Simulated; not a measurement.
# The substitutional impurity Cr_Ga in GaN (F-43m) at charge −1, part 2 of 2

Aim: the structure, spin and electronic states of Cr_Ga in GaN (F-43m) with charge −1. The model is a cell of 54 host atoms with 1 Ga taken out and 1 Cr put in.

Plane-wave PAW DFT, r2SCAN; relaxation and single points of a defect supercell at fixed charge in a uniform background.

So far: Set-up; Geometry, r2SCAN.

## Step 3: Single point on the relaxed structure

Level of this step: plane-wave PAW DFT, r2SCAN; single point of a charged defect supercell on the structure relaxed with r2SCAN; PAW set soft_1.

This run also reports how far each state near the gap is spread, and the spin density at the nuclei.

Contents of qm1_M4.point/input.yaml:

```yaml
crystal:
  checkpoint: "../qm1_M4.relax.run"
  host: checkpoint
total_charge: -1
basis:
  ecutwfc: 500
  xc_grid: 2
hamiltonian:
  xc: r2scan
  pseudopotentials: { kind: paw, paw: { folder: soft_1 } }
kpoints:
  mp_grid: { grid: [2, 2, 2], shift: [0.5, 0.5, 0.5] }
magnetization:
  spin_polarized: true
  initial_magnetization: 4
  spin_locking: { lock_magnetization: hard }
scf:
  occupations: { method: fermi_dirac, width: 0.01 }
  max_iter: 100
output:
  forces: true
  eigenvalues: true
  charged_corrections:
    epsilon: 6.0
    static_epsilon: 10.56
    defect_position: [0.333333, 0.666667, 0.666667]
  eigenstates: { localisation: true }
  populations: true
  efg: {}
  band_densities: [{ bands: [v1, v1] }, { bands: [c1, c1] }]
  write_density: true
  write_potential: true
  volumetric_format: npy
checkpoint:
  read: "../qm1_M4.relax.run"
  write: "../qm1_M4.point.run"
  compress: false
  write_wavefunctions: false
  write_every: 100000
```

Started as:

```
> dft run input.yaml --threads 4 --pin off --max-ram 15073MiB --backend cpu --events-out ev --progress --plain --runs-dir out
```

Numbers of over 12 decimals in the logs are rounded to 6 here.

Output:

```text
[...]
crystal.checkpoint: the structure is that of <dir>, a `relax` run, at its step 14: its result, under r2scan at a charge of -1 e; 54 atoms read, 1 with a starting moment; crystal.structure_sha256 for this input is
[...]
Crystal: 54 atoms, lattice volume = 614.353 Å³
Basis set: ecut = 500 eV, 15593 PW (Γ), exchange–correlation on 144×144×144 points (8 copies of the dense FFT grid, shifted against one another)
Bands: 300, of which v1, the nominal top of the filled ones, is band 244 counted from 1 (243 counted from 0)
Symmetry: 1 space group operations
[...]
k-points: 4 of 8 (time reversal used)
[...]
Stability of the state it starts from, as read at its close in the collinear treatment: not read, because the mixer in use, unlike msr1, does not test its closes by its own steps (another_mixer); its run was given moments
Starting moments: Σ|m| = 4 μB on 1 of 54 sites; this step starts from the density that it was given
[...]
SCF iter   2: F=-112341.209277 eV  HF=-112341.209277 eV  |F-HF|=7.20e-8  |Δ(HF+E_count)|=   3.81e-8  Δρ=3.80e-6 (↑3.80e-6 ↓2.30e-6)  dr2=9.62e-8  dr2_τ=1.18e-9  dr2_m=3.57e-9  M=4.000 μB ∫|m|=4.196 μB  ethr=2.03e-11  ⟨swp⟩=6.1  Hψ=11430  notcnv=0
SCF 1 converged in 2 iterations: F = -112341.209277 eV  dr2 = 9.62e-8
[...]
this state was not tested for a lower state beside it, because the mixer in use, unlike msr1, does not test its closes by its own steps (another_mixer; see scf.mixing.algorithm and scf.lower_state_search)
SCF converged after 2 iterations
Magnetization: 4.0000 μB (246.0000 up, 242.0000 down)
Absolute magnetization: 4.1982 μB (∫|ρ↑−ρ↓|, with the PAW one-centre terms)
[...]
Per-site moments (μB) at R_I (Å): [(0.000428949, 0.801810), (0.00129968, 0.803997), (0.000410464, 0.801917), [... 51 left out ...]
Free energy (F): -112341.209277 eV
[...]
Internal energy: -112341.209277 eV  (E = F + TS)
E sigma→0 (E₀):  -112341.209277 eV
Fermi energy:    12.204996 (↑ 12.220967, ↓ 10.868368) eV
[...]
--- Forces (eV/Å), atoms counted from 1 ---
  atom   1  Ga     0.00014687    -0.00001096     0.00025476
  atom   2  N     -0.00000523     0.00025788     0.00027655
  [... 10 atoms left out ...]
  atom  13  Ga    -0.00177035    -0.00003727     0.00066552
  [... 4 atoms left out ...]
  atom  18  N      0.00244561     0.00260150    -0.00045082
  [... 2 atoms left out ...]
  atom  21  Ga     0.00085292     0.00018692    -0.00032812
  [... 1 atom left out ...]
  atom  23  Ga    -0.00021925    -0.00098233     0.00010522
  [... 1 atom left out ...]
  atom  25  Ga    -0.00070816    -0.00153994     0.00022175
  [... 3 atoms left out ...]
  atom  29  Ga     0.00053987     0.00076123     0.00047855
  atom  30  N     -0.00023088    -0.00027039     0.00169498
  [... 3 atoms left out ...]
  atom  34  N     -0.00123177     0.00192823    -0.00033277
  atom  35  Cr     0.00174916    -0.00328334     0.00192835
  atom  36  N     -0.00198143    -0.00129201    -0.00355400
  [... 18 atoms left out ...]
  max |Σ_I F_I| component: 4.32e-3 eV/Å
--- PAW observables at the nuclei: V_zz in 10²¹ V/m², potentials from the cell's mean, atoms counted from 1 ---
  [... 24 lines on atoms farther from the defect left out ...]
  atom  13  Ga V_zz =    -1.816943   η = 0.2574   by run symmetry: allowed
            electrostatic potential = -4135.253069 V   contact ρ = 191345.798363 e/Å³   contact ρ_s (e/Å³): all electrons +0.729047, valence +0.714418
  [... 8 lines on atoms farther from the defect left out ...]
  atom  18  N  V_zz =    -2.191585   η = 0.0204   by run symmetry: allowed
[...]
atom  21  Ga V_zz =    -2.304022   η = 0.5035   by run symmetry: allowed
[...]
atom  23  Ga V_zz =    -2.395575   η = 0.4944   by run symmetry: allowed
[...]
atom  25  Ga V_zz =    -2.785267   η = 0.5013   by run symmetry: allowed
[...]
atom  29  Ga V_zz =    -2.749292   η = 0.4881   by run symmetry: allowed
[...]
atom  30  N  V_zz =    -3.276041   η = 0.1537   by run symmetry: allowed
[...]
atom  34  N  V_zz =    -3.393959   η = 0.2584   by run symmetry: allowed
[...]
atom  35  Cr V_zz =    +9.432671   η = 0.5243   by run symmetry: allowed
[...]
atom  36  N  V_zz =    -3.493085   η = 0.2588   by run symmetry: allowed
[...]
--- Charged-cell corrections in eV (Makov–Payne, q = -1.000 e, ε = 6.000 of the electrons, 10.560 with the ions) ---
[...]
E_corr1          = +0.407697  (monopole, q²α_M/2εL)
  F Makov-Payne    = n/a  (the rows are of the electrons' constant alone; dft place-levels tells what screens the charge)
[...]
--- Band table (eV; the first three rows and the last of 8) ---
[...]
[... further k-points left out ...]
--- Löwdin populations: 54 sites ---
  site symbol       q [e]    m [muB]
     0     Ga     12.1779     0.0014
     1      N      5.8148     0.0015
  [... 10 atoms left out ...]
    12     Ga     12.1936     0.0172
  [... 4 atoms left out ...]
    17      N      5.8211    -0.0322
  [... 2 atoms left out ...]
    20     Ga     12.2013     0.0267
  [... 1 atom left out ...]
    22     Ga     12.2026     0.0276
  [... 1 atom left out ...]
    24     Ga     12.1966     0.0158
  [... 3 atoms left out ...]
    28     Ga     12.1968     0.0170
    29      N      5.8860     0.0460
  [... 3 atoms left out ...]
    33      N      5.8662     0.0145
    34     Cr     12.9798     3.5050
    35      N      5.8737     0.0225
  [... 18 atoms left out ...]
  spilling = 0.001867 (of n_electrons = 488.000000)
--- Band densities, each state counted as filled ---
  window                                       electrons  max residual (eV)  cut levels
  bands: [v1, v1]                    1.000000 + 1.000000             5.7e-5           0
  bands: [c1, c1]                    1.000000 + 1.000000             4.2e-5           0
```

It took 2.2 min on 4 threads of Arm Neoverse V1, shared host; peak memory 4.9 GiB; 8.1 min of CPU time.

From eigenstates.tsv, first k-point; energies on the run's zero. The participation number counts the atoms that a state is spread over, of 54; bands count from 0.

| spin | band | energy (eV) | occupation | participation | largest share on | share |
| --- | --- | --- | --- | --- | --- | --- |
| down | 236 | 8.756 | 1.00 | 26.7 | N34 | 0.08 |
| down | 237 | 8.795 | 1.00 | 16.0 | N36 | 0.17 |
| down | 238 | 8.950 | 1.00 | 33.7 | N54 | 0.05 |
| down | 239 | 8.977 | 1.00 | 28.7 | N30 | 0.09 |
| down | 240 | 9.352 | 1.00 | 35.2 | N24 | 0.04 |
| down | 241 | 9.376 | 1.00 | 35.5 | N24 | 0.04 |
| down | 242 | 12.360 | 0.00 | 52.6 | N10 | 0.02 |
| down | 243 | 13.847 | 0.00 | 11.2 | Cr35 | 0.28 |
| down | 244 | 13.982 | 0.00 | 35.3 | Cr35 | 0.11 |
| down | 245 | 14.050 | 0.00 | 38.1 | Cr35 | 0.10 |
| down | 246 | 14.157 | 0.00 | 49.5 | N10 | 0.03 |
| up | 240 | 9.296 | 1.00 | 33.0 | N44 | 0.04 |
| up | 241 | 9.310 | 1.00 | 33.6 | N2 | 0.04 |
| up | 242 | 10.621 | 1.00 | 1.7 | Cr35 | 0.75 |
| up | 243 | 10.870 | 1.00 | 1.6 | Cr35 | 0.78 |
| up | 244 | 11.863 | 1.00 | 3.1 | Cr35 | 0.56 |
| up | 245 | 12.051 | 1.00 | 3.0 | Cr35 | 0.56 |
| up | 246 | 12.391 | 0.00 | 35.7 | Cr35 | 0.11 |
| up | 247 | 12.696 | 0.00 | 2.7 | Cr35 | 0.59 |
| up | 248 | 14.108 | 0.00 | 52.8 | N46 | 0.02 |
| up | 249 | 14.186 | 0.00 | 48.0 | Ga9 | 0.03 |
| up | 250 | 14.209 | 0.00 | 49.4 | Ga43 | 0.03 |

Under r2SCAN at the first k-point of a 2×2×2 shifted mesh, the highest filled state is spin up, spread over 3 of 54 atoms, and the lowest empty one, 0.31 eV above it, is spin down, spread over 53 of 54 atoms.

Löwdin populations of the atoms near the centre, and their excess over far atoms of the same element, which can also hold differences between inequivalent host sites (the log counts sites from 0):

| atom | distance from the centre (Å) | electrons | excess |
| --- | --- | --- | --- |
| Cr35 | 0.09 | 12.980 | - |
| N30 | 2.01 | 5.886 | 0.068 |
| N18 | 2.02 | 5.821 | 0.003 |
| N36 | 2.05 | 5.874 | 0.056 |
| N34 | 2.05 | 5.866 | 0.049 |
| Ga23 | 3.16 | 12.203 | 0.025 |
| Ga25 | 3.16 | 12.197 | 0.019 |
| Ga29 | 3.16 | 12.197 | 0.019 |

The largest moments in the atoms' spheres: Cr35 2.77, N30 0.02, N18 -0.02, N32 0.01, N24 0.01, N20 0.01 μB.

Isotropic hyperfine couplings from the contact spin densities (Fermi contact term with core polarisation, no dipolar part), the largest:

| atom | isotope | distance from the centre (Å) | contact spin density (e/Å³) | A (MHz) |
| --- | --- | --- | --- | --- |
| Ga17 | 69Ga | 3.18 | 0.791 | 31.5 |
| Ga13 | 69Ga | 3.17 | 0.729 | 29.1 |
| Ga33 | 69Ga | 3.19 | 0.677 | 27.0 |
| Ga31 | 69Ga | 3.19 | 0.596 | 23.8 |
| Ga5 | 69Ga | 3.18 | 0.539 | 21.5 |
| Ga29 | 69Ga | 3.16 | 0.538 | 21.4 |
| Ga25 | 69Ga | 3.16 | 0.469 | 18.7 |
| Ga21 | 69Ga | 3.17 | 0.400 | 15.9 |
| Ga51 | 69Ga | 3.18 | 0.399 | 15.9 |
| Ga23 | 69Ga | 3.16 | 0.398 | 15.8 |

Spin density in the ac plane at fractional y = 0.667, through the centre, with atoms of Ga and Cr within 0.45 Å of it.

Ten even steps from '_' (0.0 e/Å³) to '@' (3.9 e/Å³), each cell a mean:
```
______________________________________________________
______________________________________________________
______________________________________________________
______________________________________________________
______________________________________________________
______________..______________________________________
______________::==::..________________________________
______________::%%@@==________________________________
______________..--%%==________________________________
__________________..::________________________________
______________________________________________________
______________________________________________________
______________________________________________________
______________________________________________________
______________________________________________________
______________________________________________________
______________________________________________________
______________________________________________________
______________________________________________________
______________________________________________________
______________________________________________________
______________________________________________________
______________________________________________________
______________________________________________________
```
Columns run along a (9.5 Å), rows up along c (9.5 Å). Atoms in or near the plane, at fractional coordinates: Ga at (0.00, 0.00), Ga at (0.00, 0.33), Ga at (0.00, 0.67), Ga at (0.33, 0.00), Ga at (0.33, 0.33), Cr at (0.33, 0.66), Ga at (0.67, 0.00), Ga at (0.66, 0.33), Ga at (0.67, 0.67).

Electrostatic potential energy in the ac plane at fractional y = 0.667, through the centre, with atoms of Ga and Cr within 0.45 Å of it. With pseudopotentials it is smooth inside the atoms' cores, unlike the true potential.

Values in eV, 13 rows by 16 columns, each cell a mean:
```
34  9  8 11  6 29 19  5 12  6 21 29  3 11  9 12
 6  5 10 12 12  8  5  8 12 12  9  5  6 11 12 10
 9  4  9 10  5  9  8  2 10  5  7  8  0  9  7  6
19  6 10  4 -6 -6  2  9  8  9 31 11  6  8  3 27
44  9 10 10 -4 -6 -6  5 11  6 35 35  4 11  6 23
 7  3  9 12 10  1 -2  6 11 11  6  6  4 11 12  7
10  4  9 11  9 11  9  9 11  9 10  9  4 11 10  9
 8  4  4  5  9 11  5  2  7  5 14  6  2  7  3 14
43  6 10  7 20 48 17  8 10  8 46 30  5 11  5 35
17  4  8 12  6 15 11  5 12  9 10 16  3 11 11  6
 9  6 10 11 11 10  6  9 12 11 11  8  7 11 11 11
 7  2  3  6  4  6  5  0  8  3  6  7 -1  7  4  5
32  5 10  6 23 41 10  8  9 10 43 20  6 10  4 36
```
Columns run along a (9.5 Å; values clipped at the 3rd and 97th percentile), rows up along c (9.5 Å). Atoms in or near the plane, at fractional coordinates: Ga at (0.00, 0.00), Ga at (0.00, 0.33), Ga at (0.00, 0.67), Ga at (0.33, 0.00), Ga at (0.33, 0.33), Cr at (0.33, 0.66), Ga at (0.67, 0.00), Ga at (0.66, 0.33), Ga at (0.67, 0.67).

Valence density in the ac plane at fractional y = 0.667, through the centre, with atoms of Ga and Cr within 0.45 Å of it. It is the smooth field of the valence electrons, not physical close to the nuclei.

Values in e/Å³, 13 rows by 16 columns, each cell a mean:
```
12  1  0  0  1 10  4  0  0  0  7  8  1  0  0  3
 1  1  0  0  0  0  1  0  0  0  0  1  0  0  0  0
 0  1  1  0  0  0  1  1  0  0  0  1  1  1  0  0
 6  1  1  1  4  7  1  1  1  1 11  2  1  1  1  7
21  1  0  0  3 13  5  0  0  1 16 11  0  0  0  7
 1  1  0  0  0  1  1  0  0  0  0  1  0  0  0  0
 0  1  1  0  0  0  1  1  0  0  0  1  1  0  0  0
 1  1  1  1  2  2  1  1  1  1  3  1  1  1  1  3
21  1  0  0  4 27  4  0  0  1 23 10  0  0  0 13
 4  1  0  0  0  3  2  0  0  0  2  3  0  0  0  1
 0  1  0  0  0  0  1  1  0  0  0  1  1  0  0  0
 1  1  1  0  1  1  1  1  1  0  1  1  1  1  0  1
14  1  1  0  5 21  2  1  0  2 20  6  1  1  1 11
```
Columns run along a (9.5 Å), rows up along c (9.5 Å). Atoms in or near the plane, at fractional coordinates: Ga at (0.00, 0.00), Ga at (0.00, 0.33), Ga at (0.00, 0.67), Ga at (0.33, 0.00), Ga at (0.33, 0.33), Cr at (0.33, 0.66), Ga at (0.67, 0.00), Ga at (0.66, 0.33), Ga at (0.67, 0.67).

From the caveats of place-levels on the r2SCAN run of this state at a 2×2×2 shifted mesh, each cut to its opening words:

- charge −1 (4 μB): a band-filling correction moves a carrier to the host's band edge, which changes its energy by -0.515 eV
- charge −1 (4 μB): its alignment with the host at atomic sites is doubtful: the mean over the far sites moves by +0.1373 eV from their farther parts to their nearer, more than [...]
- charge −1 (4 μB): flagged: stability check not made

## Step 4: Results

- charge: −1
- total moment: 4.00 μB, locked in the input
- energy gained in the first finished relaxation of this state as set up: 1.39 eV, from the randomly displaced start
- largest displacement from the ideal sites: 0.11 Å
- neighbours of Cr35: N 1.99, N 2.02, N 2.03, N 2.10, Ga 3.09, Ga 3.09, Ga 3.10 Å
- move of Cr35 off its site: 0.10 Å
- highest filled state at the first k-point: spin up, spread over 3 of 54 atoms
- lowest empty state at the first k-point: 0.31 eV above it, spin down, spread over 53 of 54 atoms
- largest moment in an atom's sphere: 2.77 μB on Cr35

At charge −1 the cell relaxes by 1.39 eV from its start (a figure that depends in part on that start) in its first finished relaxation; after the last one (r2SCAN) atoms stand up to 0.11 Å from the ideal sites; at the first k-point the highest filled state is spread over 3 of 54 atoms and the lowest empty one lies 0.31 eV above it. place-levels (r2SCAN) holds charge −1 at 4 μB (lowest) and 0 μB (1.61 eV over the lowest), and puts (0/−1) at 2.21 eV (with band filling) above the valence top, with a gap of 2.17 eV. The energy fell by 1.387 eV from the randomly displaced start; against the sites as typed, N36 ends farthest off, by 0.11 Å, once the mean shift is taken out. Against a neutral run at the same places, place-levels reads the difference in charge as narrow (1.22 Å where it is widest against the cell, wide from 1.35 Å); the carrier so read can be that of either run. Under r2SCAN at a 2×2×2 shifted mesh, the place-levels run that reads this state adds a band-filling term of -0.51 eV, which it does where it finds carriers beyond a band edge of the host. Keep in mind: r2SCAN makes the gap too small and tends to spread out bound carriers.

[Logs are printed without paths, hosts, clocks, repeated set-up lines and the standing remarks that a program may print on its own settings, such as how far it seeks lower states.]

[Hosts, paths, dates, database ids (printed as entryN), source tags and the programs' standing remarks are cut or masked in the printed files.]

[A defect's name tells the site on which it was built; relaxed atoms can leave that site.]

[For some hosts the program warned that the k-mesh of the response run may be too coarse for force constants and the static dielectric constant; such warnings are not shown here.]
